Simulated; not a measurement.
# TaC (Fm-3m): thermal expansion from first principles, part 2 of 3

How much does TaC expand with temperature?

DFT RPBE, scalar-relativistic, plane waves, PAW.

So far. Step 2 (Probe on a coarse mesh): The start is under 11 GPa at this level and looks like a metal on this mesh. Step 5 (Tight relaxation): The residual pressure is -2.2e-4 GPa, small enough for phonons. The relaxed cell has a = 4.495 Å (conventional setting).

The database entry behind the starting cell differs from later determinations by our own check (0.1 to 0.3 % short, probably kX units), so it need not match the best structure at ambient conditions.

### 7. Phonons on strained cells, q-mesh 2×2×2

Thermal expansion follows from how the free energy of the vibrations (and of the electrons in a metal) changes with strain, so the program makes strained cells, their phonons and a fit in one run.

Contents of input.yaml:

```yaml
crystal:
  lattice:
    - [0.0, 2.2474186164, 2.2474186164]
    - [2.2474186164, 0.0, 2.2474186164]
    - [2.2474186164, 2.2474186164, 0.0]
  atoms:
    - { symbol: Ta, position: [0.0, 0.0, 0.0] }
    - { symbol: C, position: [0.5, 0.5, 0.5] }
kpoints:
  mp_grid: { grid: [16, 16, 16] }
hamiltonian:
  xc: rpbe
scf:
  occupations: { method: methfessel_paxton, width: 0.2 }
output:
  eigenvalues: true
phonons:
  method: dfpt
  qmesh: [2, 2, 2]
  temperatures: { t_max: 1200.0, t_step: 50 }
  thermal_expansion: {}
```

On the command line:

```
$ dft run input.yaml --threads 4 --pin off --max-ram 8192MiB --backend cpu --events-out ev --progress --plain --runs-dir out
```

Numbers of over 12 decimals in the logs are rounded to 6 here.

The program printed:

```text
[...]
Crystal: 2 atoms, lattice volume = 22.703 Å³
Basis set: ecut = 487.2 eV, 537 PW (Γ), exchange–correlation on 48×48×48 points (8 copies of the dense FFT grid, shifted against one another)
Bands: 13, of which v1, the nominal top of the filled ones, is band 9 counted from 1 (8 counted from 0)
Symmetry: 48 space group operations
[...]
k-points: 145 of 4096
[...]
SCF iter   1: F=—  HF=-10198.175324 eV  |F-HF|=—  |Δ(HF+E_count)|=         —  Δρ=2.83e-3  dr2=8.05e-4  ethr=1.77e-3  ⟨swp⟩=5.3  Hψ=9424  notcnv=0
[...]
SCF iter   7: F=-10198.175430 eV  HF=-10198.175430 eV  |F-HF|=1.82e-12  |Δ(HF+E_count)|=  3.46e-11  S|Δr|=    0.00e0  Δρ=1.62e-7  dr2=2.98e-12  ethr=1.00e-12  ⟨swp⟩=6.8  Hψ=8380  notcnv=0
SCF 1 converged in 7 iterations: F = -10198.175430 eV  dr2 = 2.98e-12
[...]
relax step   1: F+E_penalty+E_count = -10198.17542951 eV  Δ(F+E_penalty+E_count) = +0.000e0 eV  max|allowed force component| = 3.911e-30 eV/Å  Δτ_max = 0.0000 Å  (7 SCF iters, accepted)
SCF converged after 7 iterations
[...]
Free energy (F): -10198.175430 eV
[...]
Internal energy: -10198.178732 eV  (E = F + TS)
E sigma→0 (E₀):  -10198.176255 eV
Entropy (-TS):   0.003302 eV (1.651 meV/atom)
Fermi energy:    19.552480 eV
[...]
--- Stress (GPa, compression-positive) ---
       -0.037439      -0.000000      -0.000000
        0.000000      -0.037439      -0.000000
        0.000000       0.000000      -0.037439
  P = ⅓ Tr σ = -0.0374 GPa (-0.374 kbar)
--- Band table (eV; the first three rows and the last of 145) ---
  k-point 0: bands = [... 5 lower, 18.2882, 18.2882, 18.2882, 19.0793, 19.0793, 19.0793, 20.1961, 20.1961]
  k-point 1: bands = [... 5 lower, 17.6838, 18.0192, 18.0192, 18.7499, 18.7499, 19.4435, 21.0061, 21.0061]
  k-point 2: bands = [... 5 lower, 16.6572, 17.1597, 17.1597, 18.9287, 18.9287, 19.8473, 22.3111, 22.3111]
  k-point 144: bands = [... 5 lower, 14.3741, 14.6192, 14.6192, 21.1322, 21.1322, 23.5289, 24.3432, 25.6441]
── thermal expansion: 3 new cells, 3 in all ──
thermal expansion: relaxation of cell 2
thermal expansion: relaxation of cell 3
── thermal expansion: 2 new cells, 5 in all ──
thermal expansion: relaxation of cell 4
thermal expansion: lower-state search of cell 4
thermal expansion: electrons of cell 4
thermal expansion: phonons of cell 4
thermal expansion, phonons of cell 4: automatic band count: the SCF goes on with 17 bands, as 13 were too few: they end inside the smearing window of the response
thermal expansion: relaxation of cell 5
thermal expansion: electrons of cell 1
thermal expansion: electrons of cell 2
thermal expansion: electrons of cell 3
thermal expansion: electrons of cell 5
thermal expansion: phonons of cell 5
[...]
── thermal expansion: 5 new cells, 10 in all ──
thermal expansion: relaxation of cell 6
thermal expansion: relaxation of cell 7
thermal expansion: relaxation of cell 8
thermal expansion: relaxation of cell 9
thermal expansion: relaxation of cell 10
thermal expansion: electrons of cell 6
thermal expansion: electrons of cell 7
thermal expansion: electrons of cell 8
thermal expansion: electrons of cell 9
thermal expansion: electrons of cell 10
thermal expansion: phonons of cell 6
[...]
thermal expansion: phonons of cell 7
[...]
--- Relaxed structure (1 steps of the walk, 1 accepted, 0 SCFs on fresh bases) ---
  F+E_penalty+E_count = -10198.17542951 eV   max|allowed force component| = 3.911e-30 eV/Å
  atoms:
    - { symbol: Ta, position: [0.0, 0.0, 0.0] }
    - { symbol: C, position: [0.5, 0.5, 0.5] }
--- Thermal expansion: 10 cells in 3 rounds, 0 GPa ---
  no lower state was reached at cell 4; its state was not examined: fill_not_monotonic
  without vibrations: a 3.17820, b 3.17820, c 3.17820 Å, V 22.7002 Å³, B 312.89 GPa
  at 0 K: a 3.18397, b 3.18397, c 3.18397 Å, V 22.8239 Å³, B 307.23 GPa
  zero-point expansion: a +0.181, b +0.181, c +0.181, V +0.545 %
      T/K        a/Å        b/Å        c/Å       V/Å³ | expansion of a, b, c, V (1e-6/K)   | that of V in the mean from 25 °C | C_P, C_V (J/mol K of the cell) | B_T, B_S (GPa)
     0.00    3.18397    3.18397    3.18397    22.8239 |    0.00    0.00    0.00    0.00 |   13.23 |     0.000     0.000 |   307.23   307.23
   150.00    3.18532    3.18532    3.18532    22.8530 |    4.95    4.95    4.95   14.86 |   18.08 |    25.415    25.276 |   303.62   305.29
   298.15    3.18816    3.18816    3.18816    22.9143 |    6.94    6.94    6.94   20.82 |       - |    38.422    37.892 |   297.22   301.38
   400.00    3.19056    3.19056    3.19056    22.9660 |    7.76    7.76    7.76   23.28 |   22.16 |    43.431    42.555 |   292.18   298.20
   550.00    3.19448    3.19448    3.19448    23.0508 |    8.57    8.57    8.57   25.71 |   23.65 |    47.612    46.178 |   284.21   293.04
   700.00    3.19875    3.19875    3.19875    23.1432 |    9.19    9.19    9.19   27.58 |   24.86 |    50.126    48.079 |   275.70   287.43
   850.00    3.20330    3.20330    3.20330    23.2422 |    9.78    9.78    9.78   29.33 |   25.93 |    51.966    49.237 |   266.65   281.43
  1000.00    3.20814    3.20814    3.20814    23.3478 |   10.37   10.37   10.37   31.12 |   26.95 |    53.536    50.035 |   257.06   275.05
  1150.00    3.21329    3.21329    3.21329    23.4604 |   11.03   11.03   11.03   33.08 |   27.98 |    55.032    50.642 |   246.88   268.27
  1200.00    3.21508    3.21508    3.21508    23.4997 |   11.26   11.26   11.26   33.79 |   28.33 |    55.535    50.818 |   243.34   265.93
  the static fit leaves 0.000 meV an atom of the energies and, of the stresses, 0.000 GPa of each cell's largest along a strain (root mean squares over the cells), whose Pulay part it has at -0.008 GPa
  vibrations' free energy: its fit passes through its cells
  the electrons' free energy at temperature is in it; its fit leaves 0.0002 meV an atom at the most
  free energies summed between the sampled wave vectors
  estimated error of the fitted expansion in any direction: up to 0.047e-6/K, at 950 K, with few degrees of freedom (an estimate, not a bound: it was exceeded on models of known expansion)
  by sums over the sampled wave vectors an expansion of the volume parts by up to 12.07e-6/K
  by a static energy of one degree less an expansion of the volume parts by up to 0.03e-6/K
```

It took 3.6 min on 4 threads of Arm Neoverse V2, shared host; peak memory 1.3 GiB; 13 min of CPU time.

Numbers from this step:

```
pressure                                         : -0.03744 GPa
volume expansion coefficient at 298 K            : 20.82 1e-6/K
C_P at 298 K                                     : 19.21 J/mol-atom/K
entropy at 298 K                                 : 23.12 J/mol-atom/K
isothermal bulk modulus at 298 K                 : 297.2 GPa
Grüneisen parameter at 298 K                     : 2.254
volume at 298 K                                  : 11.46 Å³/atom
principal linear expansion coefficients at 298 K : 6.94, 6.94, 6.94 1e-6/K
```

Strained cells of the study; zero-point energy where phonons were solved; the pressures are stresses at a fixed cutoff and can carry an offset from the finite basis. Expansion cells, by row:

```
cell  |a| (Å)  |b| (Å)  |c| (Å)  V (Å³/atom)  E - E_lowest (meV/atom)  pressure, compression positive (GPa)  gap (eV)  zero-point energy (meV/atom)
   1    3.178    3.178    3.178        11.35                        0                                -0.046         -                             -
   2    3.204    3.204    3.204        11.63                    6.284                                -7.153         -                             -
   3    3.153    3.153    3.153        11.08                     6.38                                 7.816         -                             -
   4    3.178    3.178    3.178        11.35                        0                                -0.075         -                         67.11
   5    3.194    3.194    3.194        11.52                    2.523                                -4.606         -                         65.31
   6     3.21     3.21     3.21        11.69                    9.435                                -8.679         -                         63.59
   7    3.225    3.225    3.225        11.86                     20.9                                -12.59         -                         61.83
   8    3.147    3.147    3.147        11.02                       10                                  9.89         -                             -
   9    3.163    3.163    3.163        11.18                    2.438                                 4.753         -                             -
  10    3.249    3.249    3.249        12.13                    46.11                                -17.98         -                             -
```

Quasi-harmonic; a, b, c are the run's own cell vectors. Expansion, by row:

```
T (K)  a (Å)  b (Å)  c (Å)  alpha (deg)  beta (deg)  gamma (deg)  cell volume (Å³/cell)  alpha_a (1e-6/K)  alpha_b (1e-6/K)  alpha_c (1e-6/K)  alpha_V (1e-6/K)  C_P (J/mol-atom/K)  C_V (J/mol-atom/K)  S (J/mol-atom/K)  B_T (GPa)  B_S (GPa)  Grueneisen  extrapolation  fit error (1e-6/K)
    0  3.184  3.184  3.184           60          60           60                  22.82                 0                 0                 0                 0                   0                   0                 0      307.2      307.2           -              0                   0
   50  3.184  3.184  3.184           60          60           60                  22.83              2.16              2.16              2.16              6.47               5.216               5.212             2.266      306.8      307.1       2.617              0                   0
  100  3.185  3.185  3.185           60          60           60                  22.84              4.04              4.04              4.04             12.11               10.02               9.988             7.639      305.4      306.3       2.546              0                   0
  150  3.185  3.185  3.185           60          60           60                  22.85              4.95              4.95              4.95             14.86               12.71               12.64             12.22      303.6      305.3       2.457              0                0.01
  200  3.186  3.186  3.186           60          60           60                  22.87              5.74              5.74              5.74             17.22               15.27               15.14             16.23      301.6      304.1       2.362              0                0.01
  250  3.187  3.187  3.187           60          60           60                  22.89              6.41              6.41              6.41             19.24               17.49                17.3             19.88      299.4      302.8       2.295              0                0.01
298.1  3.188  3.188  3.188           60          60           60                  22.91              6.94              6.94              6.94             20.82               19.21               18.95             23.12      297.2      301.4       2.254              0                0.01
  300  3.188  3.188  3.188           60          60           60                  22.92              6.96              6.96              6.96             20.88               19.27                  19             23.24      297.1      301.3       2.252              0                0.01
  350  3.189  3.189  3.189           60          60           60                  22.94               7.4               7.4               7.4              22.2               20.65                20.3             26.32      294.7      299.8       2.226              0                0.01
  400  3.191  3.191  3.191           60          60           60                  22.97              7.76              7.76              7.76             23.28               21.72               21.28             29.14      292.2      298.2       2.211              0                0.01
  450  3.192  3.192  3.192           60          60           60                  22.99              8.07              8.07              8.07              24.2               22.56               22.03             31.75      289.6      296.5       2.202              0                0.01
  500  3.193  3.193  3.193           60          60           60                  23.02              8.33              8.33              8.33             24.99               23.24               22.62             34.17      286.9      294.8       2.198              0                0.01
  550  3.194  3.194  3.194           60          60           60                  23.05              8.57              8.57              8.57             25.71               23.81               23.09             36.41      284.2        293       2.196              0                0.01
  600  3.196  3.196  3.196           60          60           60                  23.08              8.79              8.79              8.79             26.37               24.28               23.47              38.5      281.4      291.2       2.197              0                0.01
  650  3.197  3.197  3.197           60          60           60                  23.11                 9                 9                 9             26.99                24.7               23.78             40.46      278.6      289.4         2.2              0                0.01
  700  3.199  3.199  3.199           60          60           60                  23.14              9.19              9.19              9.19             27.58               25.06               24.04             42.31      275.7      287.4       2.205              0                0.02
  750    3.2    3.2    3.2           60          60           60                  23.18              9.39              9.39              9.39             28.17               25.39               24.26             44.05      272.7      285.5        2.21              0                0.03
  800  3.202  3.202  3.202           60          60           60                  23.21              9.58              9.58              9.58             28.75                25.7               24.45              45.7      269.7      283.5       2.216              0                0.03
  850  3.203  3.203  3.203           60          60           60                  23.24              9.78              9.78              9.78             29.33               25.98               24.62             47.26      266.6      281.4       2.223              0                0.04
  900  3.205  3.205  3.205           60          60           60                  23.28              9.97              9.97              9.97             29.91               26.25               24.77             48.76      263.5      279.3       2.231              0                0.04
  950  3.207  3.207  3.207           60          60           60                  23.31             10.17             10.17             10.17             30.51               26.51                24.9             50.18      260.3      277.2       2.239              0                0.05
 1000  3.208  3.208  3.208           60          60           60                  23.35             10.37             10.37             10.37             31.12               26.77               25.02             51.55      257.1      275.1       2.248              0                0.05
 1050   3.21   3.21   3.21           60          60           60                  23.38             10.58             10.58             10.58             31.75               27.02               25.13             52.86      253.7      272.8       2.258              0                0.04
 1100  3.212  3.212  3.212           60          60           60                  23.42              10.8              10.8              10.8              32.4               27.27               25.23             54.12      250.3      270.6       2.268              0                0.03
 1150  3.213  3.213  3.213           60          60           60                  23.46             11.03             11.03             11.03             33.08               27.52               25.32             55.34      246.9      268.3       2.278              0                0.02
 1200  3.215  3.215  3.215           60          60           60                   23.5             11.26             11.26             11.26             33.79               27.77               25.41             56.52      243.3      265.9        2.29              0                0.04
```

The expansion coefficient by temperature; values in 1e-6/K:

```
temperature (K)  volume  principal 1
              0       0            0
             50    6.47         2.16
            100    12.1         4.04
            150    14.9         4.95
            200    17.2         5.74
            250    19.2         6.41
            298    20.8         6.94
            300    20.9         6.96
            350    22.2          7.4
            400    23.3         7.76
            450    24.2         8.07
            500    25.0         8.33
            550    25.7         8.57
            600    26.4         8.79
            650    27.0            9
            700    27.6         9.19
            750    28.2         9.39
            800    28.8         9.58
            850    29.3         9.78
            900    29.9         9.97
            950    30.5         10.2
           1000    31.1         10.4
           1050    31.8         10.6
           1100    32.4         10.8
           1150    33.1         11.0
           1200    33.8         11.3
```

At 298 K the volume expansion is 20.8 × 10⁻⁶/K and B_T is 297 GPa. The q-mesh is coarse, so this is a first estimate. The program raised the cutoff to 487.2 eV by itself: with no cutoff typed, the study takes about 1.16 times the default for its relaxations and scales it with the volume for the phonons.

(Part 2 of 3 ends here.)

[Logs are printed without paths, hosts, clocks, repeated set-up lines and the standing remarks that a program may print on its own settings, such as how far it seeks lower states.]

[Hosts, paths, dates, database ids (printed as entryN), source tags and the programs' standing remarks are cut or masked in the printed files.]

[A step with changed settings may run another functional than the one named; its input shows which.]
